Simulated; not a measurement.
# Quasiparticle gap of V2O5 (layers cut from the bulk crystal), part 2 of 3

Wanted: the fundamental gap of V2O5 (layers cut from the bulk crystal) with a many-body correction, and what it costs.

PBEsol, then G0W0 on it, plane waves, PAW. Known limits of the many-body steps: not at the basis limit; coarse mesh for a sheet; no spin polarisation; d states lean on the start.

So far: The starting structure; Relaxing the structure.

**3. Bands along the symmetry lines**

The cheap functional maps the bands first; the places of the edges decide which points the dearer methods must see.

This step: DFT, PBEsol, plane waves, PAW; PAW set soft_1.

The cell differs from the one that the last finished run ended in (c 36.400 → 32.300 Å).

The input, input.yaml:

```yaml
crystal:
  lattice:
    - [6.2321272406, 0.0138519239, 0.0]
    - [1.6050157544, 6.2422893518, 0.0]
    - [0.0, 0.0, 32.3]
  atoms:
    - { symbol: O, position: [0.6548563055, 0.8853358069, 0.4299229422] }
    - { symbol: O, position: [0.9652492083, 0.307019585, 0.4410496874] }
    - { symbol: O, position: [0.0088111111, 0.8787485282, 0.4777852016] }
    - { symbol: V, position: [0.7191148331, 0.8830084327, 0.4767225207] }
    - { symbol: V, position: [0.8686038878, 0.3376915269, 0.486295923] }
    - { symbol: O, position: [0.659620787, 0.1868788248, 0.4930962243] }
    - { symbol: O, position: [0.7583868568, 0.6100831308, 0.4948866658] }
    - { symbol: O, position: [0.3379892575, 0.5249390607, 0.5051133342] }
    - { symbol: O, position: [0.4367553273, 0.9481433666, 0.5069037757] }
    - { symbol: V, position: [0.2277722265, 0.7973306645, 0.513704077] }
    - { symbol: V, position: [0.3772612812, 0.2520137588, 0.5232774793] }
    - { symbol: O, position: [0.0875650032, 0.2562736632, 0.5222147984] }
    - { symbol: O, position: [0.131126906, 0.8280026064, 0.5589503126] }
    - { symbol: O, position: [0.4415198088, 0.2496863845, 0.5700770578] }
  periodic: [true, true, false]
kpoints:
  mp_grid: { grid: [4, 4, 1] }
  band_path:
    path: [[0, 0, 0], [0.5, 0, 0], [0.5, 0.5, 0], [0, 0.5, 0], [0, 0, 0]]
    npoints: 10
hamiltonian:
  xc: pbesol
  pseudopotentials: { kind: paw, paw: { folder: soft_1 }, xc_functional: pbe }
scf:
  occupations: { method: fermi_dirac, width: 0.02 }
  n_extra_bands: 8
output:
  eigenvalues: true
  forces: true
  stress: true
  write_density: true
  write_potential: true
  elf: true
  volumetric_format: npy
```

Launch:

```console
> dft run input.yaml --threads 2 --pin off --max-ram 73728MiB --backend cuda --events-out ev --progress --plain --runs-dir out --devices 1 --max-vram 13GiB
```

Numbers of over 12 decimals in the logs are rounded to 6 here.

Log:

```text
[...]
GPUs: using 1 of 1 available (devices: 1).
[...]
GPU FFT provider: cuFFT
GPU libraries: cuBLAS 13.8.2, cuFFT 12.4.0, cuSOLVER 12.3.4
Crystal: 14 atoms, lattice volume = 1255.840 Å³
Basis set: ecut = 420 eV, 24541 PW (Γ), exchange–correlation on 90×90×432 points (8 copies of the dense FFT grid, shifted against one another)
Bands: 64, of which v1, the nominal top of the filled ones, is band 56 counted from 1 (55 counted from 0)
Symmetry: 2 space group operations
[...]
k-points: 10 of 16
[...]
GPU buffer pool allocated for 437400 grid points (all kernels)
[...]
SCF iter   1: F=—  HF=-17174.217747 eV  |F-HF|=—  |Δ(HF+E_count)|=         —  Δρ=8.64e-2  dr2=9.69e1  ethr=3.10e-3  ⟨swp⟩=10.6  Hψ=3296  notcnv=0
[...]
SCF iter  16: F=-17155.858634 eV  HF=-17155.858634 eV  |F-HF|=6.23e-8  |Δ(HF+E_count)|=   2.83e-7  Δρ=1.53e-6  dr2=3.49e-8  ethr=8.93e-11  ⟨swp⟩=25.6  Hψ=6190  notcnv=0
SCF 1 converged in 16 iterations: F = -17155.858634 eV  dr2 = 3.49e-8
[...]
NSCF: frozen V_eff on 41 k-points
[...]
SCF converged after 16 iterations
Free energy (F): -17155.858634 eV
[...]
Internal energy: -17155.858634 eV  (E = F + TS)
E sigma→0 (E₀):  -17155.858634 eV
Fermi energy:    -7.728039 eV
[...]
--- Forces (eV/Å), atoms counted from 1 ---
  atom   1  O      0.00042337    -0.00053568    -0.01775711
  atom   2  O     -0.00064440     0.00031775    -0.01346999
  atom   3  O     -0.00483723     0.00325583    -0.00551723
  atom   4  V      0.00232943     0.00087768    -0.01202320
  atom   5  V     -0.00479689    -0.00102818    -0.01283716
  atom   6  O     -0.00306324    -0.00134337    -0.00128956
  atom   7  O     -0.00103288     0.00220317    -0.00154656
  atom   8  O      0.00103288    -0.00220317     0.00154656
  atom   9  O      0.00306324     0.00134337     0.00128956
  atom  10  V      0.00479689     0.00102818     0.01283716
  atom  11  V     -0.00232943    -0.00087768     0.01202320
  atom  12  O      0.00483723    -0.00325583     0.00551723
  atom  13  O      0.00064440    -0.00031775     0.01346999
  atom  14  O     -0.00042337     0.00053568     0.01775711
  max |Σ_I F_I| component: 3.47e-18 eV/Å
--- 2D stress c σ (N/m, compression-positive) ---
        0.406051      -0.005667       0.000000
       -0.005667       0.404812       0.000000
        0.000000       0.000000       0.000000
  P = ½ c Tr σ = 0.4054 N/m
--- Band table (eV; the first three rows and the last of 10) ---
  k-point 0: bands = [... 52 lower, -9.3190, -9.1916, -9.0245, -8.9749, -6.1953, -6.1644, -5.1831, -5.1548, ... 4 higher]
  k-point 1: bands = [... 52 lower, -9.3959, -9.1717, -8.9631, -8.9431, -6.2377, -6.2193, -5.3062, -5.1043, ... 4 higher]
  k-point 2: bands = [... 52 lower, -9.4183, -9.1564, -9.0117, -8.9319, -6.2894, -6.2626, -5.2203, -5.0931, ... 4 higher]
  k-point 9: bands = [... 52 lower, -9.3303, -9.1443, -9.0878, -8.8783, -6.5678, -6.5629, -5.4484, -5.2594, ... 4 higher]
```

Elapsed: 16 s, on 1 × NVIDIA H100 80GB HBM3 (shared by 6 runs) with 2 threads of AMD EPYC 7R13 (Zen 3), shared host; peak memory 1.5 GiB.

In the SCF lines HF is the Harris–Foulkes energy and dr2 the Hartree energy of the density residual, in eV; the loop may stop once dr2 is under the threshold and the program's other checks hold. Hψ counts applications of the Hamiltonian.

This step gave:

```
filled bands                    : 56
gap                             : 2.293 eV
valence top at                  : S
conduction bottom at            : k = (0.500, 0.400, 0.000)
least direct gap                : 2.302 eV
cell height                     : 32.3 Å
thickness between outer atoms   : 4.527 Å
ionisation potential (top face) : 8.878 eV
electron affinity (top face)    : 6.586 eV
```

The gap is indirect, with the least direct gap 0.010 eV higher.

The electronic bands at the labelled points (eV, zero at the top of the highest nominally filled band):

```
  point  band 53  band 54  band 55  band 56  band 57  band 58  band 59  band 60
      Γ    -0.44    -0.31    -0.15    -0.10     2.68     2.71     3.70     3.72
halfway    -0.50    -0.31    -0.14    -0.07     2.54     2.60     3.52     3.65
      X    -0.47    -0.37    -0.09    -0.05     2.39     2.48     3.46     3.53
halfway    -0.42    -0.31    -0.14    -0.08     2.32     2.44     3.44     3.61
      S    -0.45    -0.27    -0.21     0.00     2.31     2.32     3.43     3.62
halfway    -0.40    -0.34    -0.17    -0.05     2.43     2.47     3.59     3.72
      Y    -0.54    -0.28    -0.13    -0.05     2.59     2.62     3.66     3.79
halfway    -0.52    -0.29    -0.08    -0.06     2.64     2.66     3.57     3.77
      Γ    -0.44    -0.31    -0.15    -0.10     2.68     2.71     3.70     3.72
```

ELF in the ca plane at fractional y = 0.250, with atoms of V and O within 0.2 Å of it. It is the smooth field of the valence electrons, not physical close to the nuclei.

Ten even steps from '0' (0.00) to '9' (0.86), each cell a mean:
```
00000000000136998853533787410000000000000000
00000000000025899835751133100000000000000000
00000000000013577523541000000000000000000000
00000000000001233112343200000000000000000000
00000000000000000136888620000000000000000000
00000000000000000269989720123210000000000000
00000000000000000279999511577642000000000000
00000000000000000257885213899974100000000000
00000000000000000023423544878985200000000000
00000000000000000000027874757985200000000000
00000000000000000000048885689974100000000000
00000000000000000000026773488752100000000000
00000000000000000000013431134321000000000000
00000000000001233200257775200000000000000000
00000000000013577631388789610000000000000000
00000000000025899862278579720000000000000000
00000000000137998962148999730000000000000000
```
Columns run along c (16.0 Å, from fractional 0.26 to 0.76 of the cell), rows up along a (6.2 Å). Atoms in or near the plane, at fractional coordinates: V at (0.52, 0.38), O at (0.52, 0.09), O at (0.57, 0.44).

Valence density in the ca plane at fractional y = 0.250, with atoms of V and O within 0.2 Å of it. It is the smooth field of the valence electrons, not physical close to the nuclei.

Values in units of 1e0 e/Å³, 9 rows by 16 columns, each cell a mean:
```
0.0 0.0 0.0 0.0 0.0 0.0 0.2 2.3 1.7 1.8 0.3 0.0 0.0 0.0 0.0 0.0
0.0 0.0 0.0 0.0 0.0 0.0 0.0 0.3 0.9 1.2 0.1 0.0 0.0 0.0 0.0 0.0
0.0 0.0 0.0 0.0 0.0 0.0 0.0 0.0 0.6 1.8 0.1 0.0 0.0 0.0 0.0 0.0
0.0 0.0 0.0 0.0 0.0 0.0 0.0 0.0 0.6 2.0 0.2 0.4 0.1 0.0 0.0 0.0
0.0 0.0 0.0 0.0 0.0 0.0 0.0 0.0 0.1 1.0 2.5 3.8 1.3 0.0 0.0 0.0
0.0 0.0 0.0 0.0 0.0 0.0 0.0 0.0 0.0 2.8 9.0 2.9 0.9 0.0 0.0 0.0
0.0 0.0 0.0 0.0 0.0 0.0 0.0 0.0 0.0 0.7 2.1 0.3 0.1 0.0 0.0 0.0
0.0 0.0 0.0 0.0 0.0 0.0 0.0 0.2 0.1 1.2 3.0 0.1 0.0 0.0 0.0 0.0
0.0 0.0 0.0 0.0 0.0 0.0 0.2 2.0 0.5 1.5 3.4 0.1 0.0 0.0 0.0 0.0
```
Columns run along c (16.0 Å, from fractional 0.21 to 0.71 of the cell), rows up along a (6.2 Å). Atoms in or near the plane, at fractional coordinates: V at (0.52, 0.38), O at (0.52, 0.09), O at (0.57, 0.44).

(Continued in part 3 of 3.)

[Paths, hosts, dates, memory and timing lines, banners, echoed tables and standing remarks are left out of the program output.]

[Logs are printed without paths, hosts, clocks, repeated set-up lines and the standing remarks that a program may print on its own settings, such as how far it seeks lower states.]

[Runs of the session that timed out or met a known fault of the program may be left out.]

[Cells called generated may have been cut or substituted from an entry of the Crystallography Open Database or the Materials Project.]

[Hosts, paths, dates, database ids (printed as entryN), source tags and the programs' standing remarks are cut or masked in the printed files.]
